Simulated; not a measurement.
## ZnO (P6_3mc): V_Zn, q = −2

One charge state (−2) of a vacancy in ZnO (P6_3mc), run in a cell of 72 host atoms with 1 Zn taken out.

Program: an electronic-structure code. Level of theory: plane-wave PAW DFT, r2SCAN; relaxation and single points of a defect supercell at fixed charge in a uniform background. Results are calculated unless marked as measured.

### 1. Starting point

The cell holds 71 atoms: 35 Zn and 36 O. Cell: a = 9.705 Å, b = 9.705 Å, c = 10.424 Å, α = 90.0°, β = 90.0°, γ = 120.0°. It derives from ZnO (space group P6_3mc). Nearest the centre at fractional (0.444, 0.556, 0.500): O11 at 1.97 Å, O42 at 1.97 Å, O35 at 1.97 Å, O39 at 1.98 Å, Zn13 at 3.21 Å, Zn44 at 3.21 Å, Zn37 at 3.21 Å, Zn9 at 3.21 Å. The cell carries charge −2.

Structure file:

```xyz
71
Lattice="9.7047 0.0000 0.0000 -4.8523 8.4045 0.0000 0.0000 0.0000 10.4244" Properties=species:S:1:pos:R:3 pbc="T T T"
Zn    1.6174    0.9338    2.6083
Zn    0.0000    1.8677    0.0022
O     1.6174    0.9338    4.5862
O     0.0000    1.8677    1.9801
Zn    1.6174    0.9338    7.8205
Zn    0.0000    1.8677    5.2144
O     1.6174    0.9338    9.7984
O     0.0000    1.8677    7.1923
Zn    0.0000    3.7353    2.6083
Zn   -1.6174    4.6692    0.0022
O     0.0000    3.7353    4.5862
O    -1.6174    4.6692    1.9801
Zn    0.0000    3.7353    7.8205
Zn   -1.6174    4.6692    5.2144
O     0.0000    3.7353    9.7984
O    -1.6174    4.6692    7.1923
Zn   -1.6174    6.5368    2.6083
Zn   -3.2349    7.4707    0.0022
O    -1.6174    6.5368    4.5862
O    -3.2349    7.4707    1.9801
Zn   -1.6174    6.5368    7.8205
Zn   -3.2349    7.4707    5.2144
O    -1.6174    6.5368    9.7984
O    -3.2349    7.4707    7.1923
Zn    4.8523    0.9338    2.6083
Zn    3.2349    1.8677    0.0022
O     4.8523    0.9338    4.5862
O     3.2349    1.8677    1.9801
Zn    4.8523    0.9338    7.8205
Zn    3.2349    1.8677    5.2144
O     4.8523    0.9338    9.7984
O     3.2349    1.8677    7.1923
Zn    3.2349    3.7353    2.6083
Zn    1.6174    4.6692    0.0022
O     3.2349    3.7353    4.5862
O     1.6174    4.6692    1.9801
Zn    3.2349    3.7353    7.8205
O     3.2349    3.7353    9.7984
O     1.6174    4.6692    7.1923
Zn    1.6174    6.5368    2.6083
Zn    0.0000    7.4707    0.0022
O     1.6174    6.5368    4.5862
O     0.0000    7.4707    1.9801
Zn    1.6174    6.5368    7.8205
Zn    0.0000    7.4707    5.2144
O     1.6174    6.5368    9.7984
O     0.0000    7.4707    7.1923
Zn    8.0872    0.9338    2.6083
Zn    6.4698    1.8677    0.0022
O     8.0872    0.9338    4.5862
O     6.4698    1.8677    1.9801
Zn    8.0872    0.9338    7.8205
Zn    6.4698    1.8677    5.2144
O     8.0872    0.9338    9.7984
O     6.4698    1.8677    7.1923
Zn    6.4698    3.7353    2.6083
Zn    4.8523    4.6692    0.0022
O     6.4698    3.7353    4.5862
O     4.8523    4.6692    1.9801
Zn    6.4698    3.7353    7.8205
Zn    4.8523    4.6692    5.2144
O     6.4698    3.7353    9.7984
O     4.8523    4.6692    7.1923
Zn    4.8523    6.5368    2.6083
Zn    3.2349    7.4707    0.0022
O     4.8523    6.5368    4.5862
O     3.2349    7.4707    1.9801
Zn    4.8523    6.5368    7.8205
Zn    3.2349    7.4707    5.2144
O     4.8523    6.5368    9.7984
O     3.2349    7.4707    7.1923
```

Known beforehand: the electronic dielectric constant, (5.30, 5.30, 5.34), and the static one, (10.07, 10.07, 10.93), from a response run on this crystal (DFPT, PBEsol) at that run's own cell.

The cell's shortest repeat is 9.7 Å.

### 2. Relaxing the atoms, r2SCAN

Random displacements of about 0.05 Å break the site symmetry at the start, so that the relaxation can reach a distorted minimum if there is one. Forces are taken at one point at (¼, ¼, ¼). The cell holds 2 electrons more than the neutral one, with a uniform background that keeps it neutral on the whole.

The input, qm2.relax/input.yaml:

```yaml
crystal:
  lattice:
    - [3.23489549, 0.0, 0.0]
    - [-1.61744775, 2.80150168, 0.0]
    - [0.0, 0.0, 5.2122085]
  atoms:
    - { symbol: Zn, position: [0.66666667, 0.33333333, 0.50041752] }
    - { symbol: Zn, position: [0.33333333, 0.66666667, 0.00041752] }
    - { symbol: O, position: [0.66666667, 0.33333333, 0.87989248] }
    - { symbol: O, position: [0.33333333, 0.66666667, 0.37989248] }
  supercell: [3, 3, 2]
  defects: [{ vacancy: 37 }]
total_charge: -2
basis:
  ecutwfc: 500
  xc_grid: 2
hamiltonian:
  xc: r2scan
  pseudopotentials: { kind: paw, paw: { folder: soft_1 } }
kpoints:
  mp_grid: { grid: [1, 1, 1], shift: [0.25, 0.25, 0.25] }
scf:
  occupations: { method: fixed }
  max_iter: 60
output:
  forces: true
  charged_corrections: { epsilon: [5.3, 5.3, 5.34], static_epsilon: [10.07, 10.07, 10.93] }
relax:
  f_tol: 0.02
  max_steps: 80
  random_displacement: { amplitude: 0.05, seed: 972 }
checkpoint:
  write: "../qm2.relax.run"
  compress: false
  write_wavefunctions: true
  write_every: 100000
```

Command:

```
> dft run input.yaml --threads 4 --pin off --max-ram 15073MiB --backend cpu --events-out ev --progress --plain --runs-dir out
```

Numbers of over 12 decimals in the logs are rounded to 6 here.

Log:

```text
[... repeated set-up lines and file paths are left out, and long positions are rounded to six places ...]
Engine: dft, aarch64-unknown-linux-gnu
Pseudopotentials: kind: paw
Pseudopotential: Zn, paw, valence charge 12, recommended cutoff 500 eV (meta_gga), soft_1/Zn.paw
Pseudopotential: O, paw, valence charge 6, recommended cutoff 500 eV (meta_gga), soft_1/O.paw
Functional definition: r2SCAN
  parameter k0 = 0.174
  parameter k1 = 0.065
  parameter a1 = 4.9479
  exchange = r2scan_x(k0 = k0, k1 = k1, a1 = a1)
  correlation = r2scan_c
Crystal: 71 atoms, lattice volume = 850.248 Å³
Basis set: ecut = 500 eV, 21561 PW (Γ), exchange–correlation on 144×144×160 points (8 copies of the dense FFT grid, shifted against one another)
Bands: 390, of which v1, the nominal top of the filled ones, is band 319 counted from 1 (318 counted from 0)
Symmetry: 1 space group operations
k-points: 1
Non-local potential: Zn, projectors of the file, l = 0: 2, l = 1: 2, l = 2: 3, l = 3: 1
Non-local potential: O, projectors of the file, l = 0: 2, l = 1: 2, l = 2: 1
PAW form: soft (Blöchl's): semilocal exchange-correlation on the pseudo side does not see the compensation charge
PAW frozen core: Zn, regenerated for the run's functional (the file was generated under x = pbe(κ = 0.804, μ = 0.219515), c = pbe(β = 0.066725))
PAW frozen core: O, regenerated for the run's functional (the file was generated under x = pbe(κ = 0.804, μ = 0.219515), c = pbe(β = 0.066725))
PAW one-centre angular grid: Zn, 590 points (default); XC on 160 Gauss nodes
PAW one-centre angular grid: O, 302 points (default); XC on 160 Gauss nodes
Initial density: superposition of atomic densities (chi_scale 0.1, normalization cell, long waves kept (reshape's long-wave potential 0.39 eV rms))
Initial wavefunctions: pseudopotential atomic-orbital guess
Functional: x = r2scan, c = r2scan; τ floored in thin density (d = 2e-4 eV/Å³)
SCF iter   1: F=—  HF=-136882.255387 eV  |F-HF|=—  |Δ(HF+E_count)|=         —  Δρ=1.10e-1  dr2=5.35e1  dr2_τ=1.51e0  ethr=3.10e-3  ⟨swp⟩=4.0  Hψ=1424  notcnv=0  defer=68
preconditioner: auto → Resta (q_TF=auto, 2.601 Å⁻¹)  ε∞=5.8  [insulator: Δε(μ)=2.226 eV  Ē_g=14.664 eV  n_scr=242 (ndim 8)  ℏωp=32.2 eV  f_vac=0.008  ε∞_Penn≈5.8]
SCF iter   2: F=—  HF=-136870.935624 eV  |F-HF|=—  |Δ(HF+E_count)|=    1.13e1  Δρ=2.82e-2  dr2=5.53e0  dr2_τ=2.82e-1  ethr=3.10e-3  ⟨swp⟩=3.0  Hψ=715  notcnv=0  defer=69
SCF iter   3: F=—  HF=-136870.611295 eV  |F-HF|=—  |Δ(HF+E_count)|=   3.24e-1  Δρ=2.03e-2  dr2=2.69e0  dr2_τ=6.99e-2  ethr=8.67e-4  ⟨swp⟩=2.0  Hψ=711  notcnv=0  defer=69
SCF iter   4: F=—  HF=-136870.637301 eV  |F-HF|=—  |Δ(HF+E_count)|=   2.60e-2  Δρ=7.22e-3  dr2=2.15e-1  dr2_τ=9.74e-3  ethr=4.21e-4  ⟨swp⟩=2.0  Hψ=608  notcnv=0  defer=69
SCF iter   5: F=—  HF=-136870.779141 eV  |F-HF|=—  |Δ(HF+E_count)|=   1.42e-1  Δρ=3.59e-3  dr2=9.90e-2  dr2_τ=7.32e-3  ethr=3.37e-5  ⟨swp⟩=2.0  Hψ=711  notcnv=0  defer=69
SCF iter   6: F=—  HF=-136870.752354 eV  |F-HF|=—  |Δ(HF+E_count)|=   2.68e-2  Δρ=1.21e-3  dr2=7.59e-3  dr2_τ=8.03e-5  ethr=1.55e-5  ⟨swp⟩=2.0  Hψ=642  notcnv=0  defer=69
SCF iter   7: F=—  HF=-136870.756696 eV  |F-HF|=—  |Δ(HF+E_count)|=   4.34e-3  Δρ=6.06e-4  dr2=2.33e-3  dr2_τ=1.63e-4  ethr=1.19e-6  ⟨swp⟩=2.0  Hψ=644  notcnv=0  defer=69
SCF iter   8: F=—  HF=-136870.756194 eV  |F-HF|=—  |Δ(HF+E_count)|=   5.02e-4  Δρ=2.36e-4  dr2=3.82e-4  dr2_τ=1.62e-5  ethr=3.66e-7  ⟨swp⟩=2.0  Hψ=610  notcnv=0  defer=69
SCF iter   9: F=—  HF=-136870.756183 eV  |F-HF|=—  |Δ(HF+E_count)|=   1.12e-5  Δρ=5.35e-5  dr2=2.49e-5  dr2_τ=1.06e-6  ethr=5.99e-8  ⟨swp⟩=2.0  Hψ=639  notcnv=0  defer=69
SCF iter  10: F=—  HF=-136870.756193 eV  |F-HF|=—  |Δ(HF+E_count)|=   9.95e-6  Δρ=5.00e-5  dr2=1.51e-5  dr2_τ=1.38e-6  ethr=1.57e-9  ⟨swp⟩=4.0  Hψ=1319  notcnv=0
SCF iter  11: F=-136870.756188 eV  HF=-136870.756189 eV  |F-HF|=1.47e-6  |Δ(HF+E_count)|=   3.50e-6  Δρ=1.69e-5  dr2=2.12e-6  dr2_τ=1.13e-7  ethr=1.57e-9  ⟨swp⟩=4.0  Hψ=1138  notcnv=0
SCF 1 converged in 11 iterations: F = -136870.756188 eV  dr2 = 2.12e-6
  greatest PAW one-centre occupation: 0.988 electrons in one spin orbital (limit 2), on the Zn atom at site 43 (counted from 0), in its partial waves of l = 2
relax step   1: F+E_penalty+E_count = -136870.75618793 eV  Δ(F+E_penalty+E_count) = +0.000e0 eV  max|allowed force component| = 1.966e0 eV/Å  Δτ_max = 0.0000 Å  (11 SCF iters, dr2 threshold 1.00e-5 eV, accepted)
[... the SCF cycles and remarks between the steps are left out from here to the last step ...]
relax step   2: F+E_penalty+E_count = -136872.14107345 eV  Δ(F+E_penalty+E_count) = -1.385e0 eV  max|allowed force component| = 1.200e0 eV/Å  Δτ_max = 0.1048 Å  (6 SCF iters, dr2 threshold 1.00e-4 eV, accepted)
relax step   3: F+E_penalty+E_count = -136872.93622863 eV  Δ(F+E_penalty+E_count) = -7.952e-1 eV  max|allowed force component| = 1.709e-1 eV/Å  Δτ_max = 0.1777 Å  (7 SCF iters, dr2 threshold 9.00e-5 eV, accepted)
relax step   4: F+E_penalty+E_count = -136872.95331800 eV  Δ(F+E_penalty+E_count) = -1.709e-2 eV  max|allowed force component| = 4.050e-2 eV/Å  Δτ_max = 0.0647 Å  (7 SCF iters, dr2 threshold 1.83e-6 eV, accepted)
relax step   5: F+E_penalty+E_count = -136872.95470794 eV  Δ(F+E_penalty+E_count) = -1.390e-3 eV  max|allowed force component| = 2.827e-2 eV/Å  Δτ_max = 0.0321 Å  (7 SCF iters, accepted)
SCF iter   1: F=—  HF=-136872.950966 eV  |F-HF|=—  |Δ(HF+E_count)|=         —  Δρ=8.22e-4  dr2=2.48e-3  dr2_τ=1.57e-2  ethr=3.12e-6  ⟨swp⟩=5.0  Hψ=885  notcnv=0  defer=69
SCF iter   2: F=—  HF=-136872.954189 eV  |F-HF|=—  |Δ(HF+E_count)|=   3.22e-3  Δρ=4.32e-4  dr2=5.63e-4  dr2_τ=1.99e-5  ethr=3.89e-7  ⟨swp⟩=2.0  Hψ=747  notcnv=0  defer=69
SCF iter   3: F=—  HF=-136872.954230 eV  |F-HF|=—  |Δ(HF+E_count)|=   4.15e-5  Δρ=9.15e-5  dr2=3.52e-5  dr2_τ=5.40e-6  ethr=8.82e-8  ⟨swp⟩=2.0  Hψ=611  notcnv=0  defer=67
SCF iter   4: F=—  HF=-136872.954932 eV  |F-HF|=—  |Δ(HF+E_count)|=   7.02e-4  Δρ=3.35e-5  dr2=6.55e-6  dr2_τ=8.56e-7  ethr=5.52e-9  ⟨swp⟩=2.0  Hψ=615  notcnv=0  defer=65
SCF iter   5: F=—  HF=-136872.954932 eV  |F-HF|=—  |Δ(HF+E_count)|=   2.15e-7  Δρ=1.13e-5  dr2=9.17e-7  dr2_τ=3.52e-8  ethr=1.03e-9  ⟨swp⟩=2.0  Hψ=615  notcnv=0  defer=65
SCF iter   6: F=—  HF=-136872.954933 eV  |F-HF|=—  |Δ(HF+E_count)|=   5.78e-7  Δρ=7.62e-6  dr2=3.17e-7  dr2_τ=1.87e-8  ethr=1.44e-10  ⟨swp⟩=2.0  Hψ=616  notcnv=0  defer=65
SCF iter   7: F=-136872.954933 eV  HF=-136872.954933 eV  |F-HF|=4.22e-9  |Δ(HF+E_count)|=   1.13e-7  Δρ=1.51e-6  dr2=1.46e-8  dr2_τ=6.35e-10  ethr=1.57e-11  ⟨swp⟩=2.0  Hψ=1325  notcnv=0
SCF 6 converged in 7 iterations: F = -136872.954933 eV  dr2 = 1.46e-8
relax step   6: F+E_penalty+E_count = -136872.95493262 eV  Δ(F+E_penalty+E_count) = -2.247e-4 eV  max|allowed force component| = 6.938e-3 eV/Å  Δτ_max = 0.0073 Å  (7 SCF iters, accepted)
NSCF: frozen V_eff on 1 k-points
the band table was solved once a step of the walk had ended and its energy, with any forces and stress, was formed, with the checks that follow a solve (1537 applications of the Hamiltonian). They found nothing against the state; [...]
iter 1 solved again at ethr=2.29e-12 eV; its pass at ethr=3.10e-3 eV (dr2=1.46e-8 eV) is discarded
SCF iter   1: F=—  HF=-136872.954933 eV  |F-HF|=—  |Δ(HF+E_count)|=         —  Δρ=1.50e-6  dr2=1.46e-8  dr2_τ=6.36e-10  ethr=2.29e-12  ⟨swp⟩=2.0  Hψ=1371  notcnv=0
SCF iter   2: F=-136872.954933 eV  HF=-136872.954933 eV  |F-HF|=1.43e-9  |Δ(HF+E_count)|=   4.74e-9  Δρ=8.77e-7  dr2=6.85e-9  dr2_τ=1.87e-10  ethr=2.28e-12  ⟨swp⟩=2.0  Hψ=713  notcnv=0
SCF 7 converged in 2 iterations: F = -136872.954933 eV  dr2 = 6.85e-9
NSCF: frozen V_eff on 1 k-points
the band table was solved once a step of the walk had ended and its energy, with any forces and stress, was formed, with the checks that follow a solve (1102 applications of the Hamiltonian). They found nothing against the state; [...]
SCF converged after 2 iterations
Free energy (F): -136872.954933 eV
Harris-Foulkes:  -136872.954933 eV  (|F-HF|=1.43e-9)
Internal energy: -136872.954933 eV  (E = F + TS)
E sigma→0 (E₀):  -136872.954933 eV
Fermi energy:    6.847892 eV
--- Per-component energies (eV) ---
  E_band       = 652.797890
  E_kinetic    = 11218.969217
  E_local      = -79784.666144  (includes V_loc(G=0)·N_el)
  E_nonlocal   = 30998.106870
  E_hartree    = 30198.772087
  E_xc         = -4992.620200
  E_vxc        = -5460.925543  (∫ρ·V_xc dr)
  E_paw        = -73095.865919  (= ΣΔE_a)
  E_vpaw       = -17039.299317  (= ΣTr[D̂ρ^β])
  E_aug_tail   = 0.011769  (compensation charges beyond the density's cutoff)
  E_vtau       = 323.059559  (kinetic-family band-sum trace: ∫τ·v_τ [+ j·A + Jᵃ·Aᵃ] dr)
  E_ewald      = -51408.121144
  E_core_change = -7.541471  (= ΣΔE_core)
  E_smearing   = -0.000000  (= −TS)
  E_closure    = -0.000000  (closes the sum)
  E_deformation_potential = -27.704983  (in the stress; not in F)
  Σ components = -136872.954933   (vs F -136872.954933, Δ=0.00e0)
--- Forces (eV/Å), atoms counted from 1 ---
  atom   1  Zn     0.00037547     0.00252285    -0.00078780
  atom   2  Zn    -0.00086090    -0.00509016     0.00056021
  [... 6 atoms left out ...]
  atom   9  Zn     0.00020370     0.00468954     0.00186542
  [... 1 atom left out ...]
  atom  11  O      0.00068861    -0.00090430    -0.00180199
  [... 1 atom left out ...]
  atom  13  Zn    -0.00088749     0.00248905    -0.00203930
  [... 19 atoms left out ...]
  atom  33  Zn     0.00078834     0.00399139     0.00152147
  [... 1 atom left out ...]
  atom  35  O     -0.00084370    -0.00079755    -0.00116344
  [... 1 atom left out ...]
  atom  37  Zn     0.00134657     0.00204066    -0.00194460
  [... 1 atom left out ...]
  atom  39  O      0.00008386     0.00018178     0.00115078
  atom  40  Zn     0.00062621     0.00560845     0.00000617
  [... 1 atom left out ...]
  atom  42  O     -0.00035165     0.00090427     0.00241855
  [... 1 atom left out ...]
  atom  44  Zn     0.00013056     0.00410574    -0.00140056
  [... 27 atoms left out ...]
  max |Σ_I F_I| component: 4.12e-3 eV/Å
--- Charged-cell corrections in eV (Makov–Payne, q = -2.000 e, ε = [10.070, 10.070, 10.930]) ---
  F (periodic)     = -136872.954933  (uncorrected; the corrections below are reported, never added to it)
  E_corr1          = +0.837245  (monopole, q²α_M/2ε̄L, of the cell on which ε is isotropic)
  F Makov-Payne    = -136872.117688  (F + E_corr1; no measured alignment; for a localised charge, not one spread in a band: unchecked)
  no potential alignment in this run, which stands beside a crystal: run the host's input off dft write-host-input, and read the two finished runs by dft place-levels (neither reads a slab, a wire or a sheet, whose cell leaves a vacuum)
--- Band table (eV) ---
  k-point 0: bands = ["-12.4712", "-12.3638", "-12.2778", "-12.2621", [... 382 left out ...] "17.3601", "17.4083", "17.4507", "17.6054"]
--- Relaxed structure (6 steps of the walk, 6 accepted, 0 SCFs on fresh bases) ---
  F+E_penalty+E_count = -136872.95493262 eV   max|allowed force component| = 6.938e-3 eV/Å
  atoms:
    - { symbol: Zn, position: [0.222620, 0.111014, 0.252098] }
    - { symbol: Zn, position: [0.110441, 0.222146, 0.001218] }
    [... 6 atoms left out ...]
    - { symbol: Zn, position: [0.228071, 0.446125, 0.253595] }
    [... 1 atom left out ...]
    - { symbol: O, position: [0.204542, 0.435336, 0.433851] }
    [... 1 atom left out ...]
    - { symbol: Zn, position: [0.223241, 0.443946, 0.745293] }
    [... 19 atoms left out ...]
    - { symbol: Zn, position: [0.552432, 0.445931, 0.253345] }
    [... 1 atom left out ...]
    - { symbol: O, position: [0.563151, 0.435656, 0.433932] }
    [... 1 atom left out ...]
    - { symbol: Zn, position: [0.554716, 0.443746, 0.745319] }
    [... 1 atom left out ...]
    - { symbol: O, position: [0.444204, 0.554213, 0.717888] }
    - { symbol: Zn, position: [0.552195, 0.770188, 0.253725] }
    [... 1 atom left out ...]
    - { symbol: O, position: [0.563642, 0.794448, 0.433878] }
    [... 1 atom left out ...]
    - { symbol: Zn, position: [0.554458, 0.775162, 0.745148] }
    [... 27 atoms left out ...]
```

The job ended after 3 min (4 threads of Arm Neoverse V2, shared host; peak memory 2.7 GiB).

Step by step:

```tsv
step	energy less that of the first step (eV)	largest force component (eV/Å)
1	0.0000	1.9659
2	-1.3849	1.1998
3	-2.1800	0.1709
4	-2.1971	0.0405
5	-2.1985	0.0283
6	-2.1987	0.0069
```

The atoms that moved most (Å, from the sites as typed, ahead of the random displacement, the mean shift of all atoms taken out):

```tsv
atom	dx	dy	dz	length
O39	0.003	-0.003	0.286	0.286
O42	-0.003	0.148	-0.068	0.163
O11	-0.128	-0.069	-0.068	0.161
O35	0.116	-0.066	-0.068	0.149
Zn34	-0.003	0.003	-0.131	0.131
O36	0.003	-0.003	-0.108	0.108
Zn40	0.004	-0.056	0.032	0.064
Zn9	0.048	0.022	0.030	0.061
```

The largest force component ends at 0.0069 eV/Å, within the tolerance of 0.02 eV/Å. The energy fell by 2.20 eV, counted from the randomly displaced start.

The atoms nearest to the centre after the run:

```tsv
atom	distance (Å)
O35	2.121
O42	2.124
O11	2.132
O39	2.269
Zn40	3.139
Zn9	3.149
Zn44	3.151
Zn33	3.157
Zn13	3.160
Zn37	3.164
Zn61	3.179
Zn69	3.179
Zn45	3.181
Zn30	3.185
Zn14	3.187
Zn6	3.187
```

(Part 1 of 2 ends here.)

[Logs are printed without paths, hosts, clocks, repeated set-up lines and the standing remarks that a program may print on its own settings, such as how far it seeks lower states.]

[Hosts, paths, dates, database ids (printed as entryN), source tags and the programs' standing remarks are cut or masked in the printed files.]

[A defect's name tells the site on which it was built; relaxed atoms can leave that site.]

[For some hosts the program warned that the k-mesh of the response run may be too coarse for force constants and the static dielectric constant; such warnings are not shown here.]
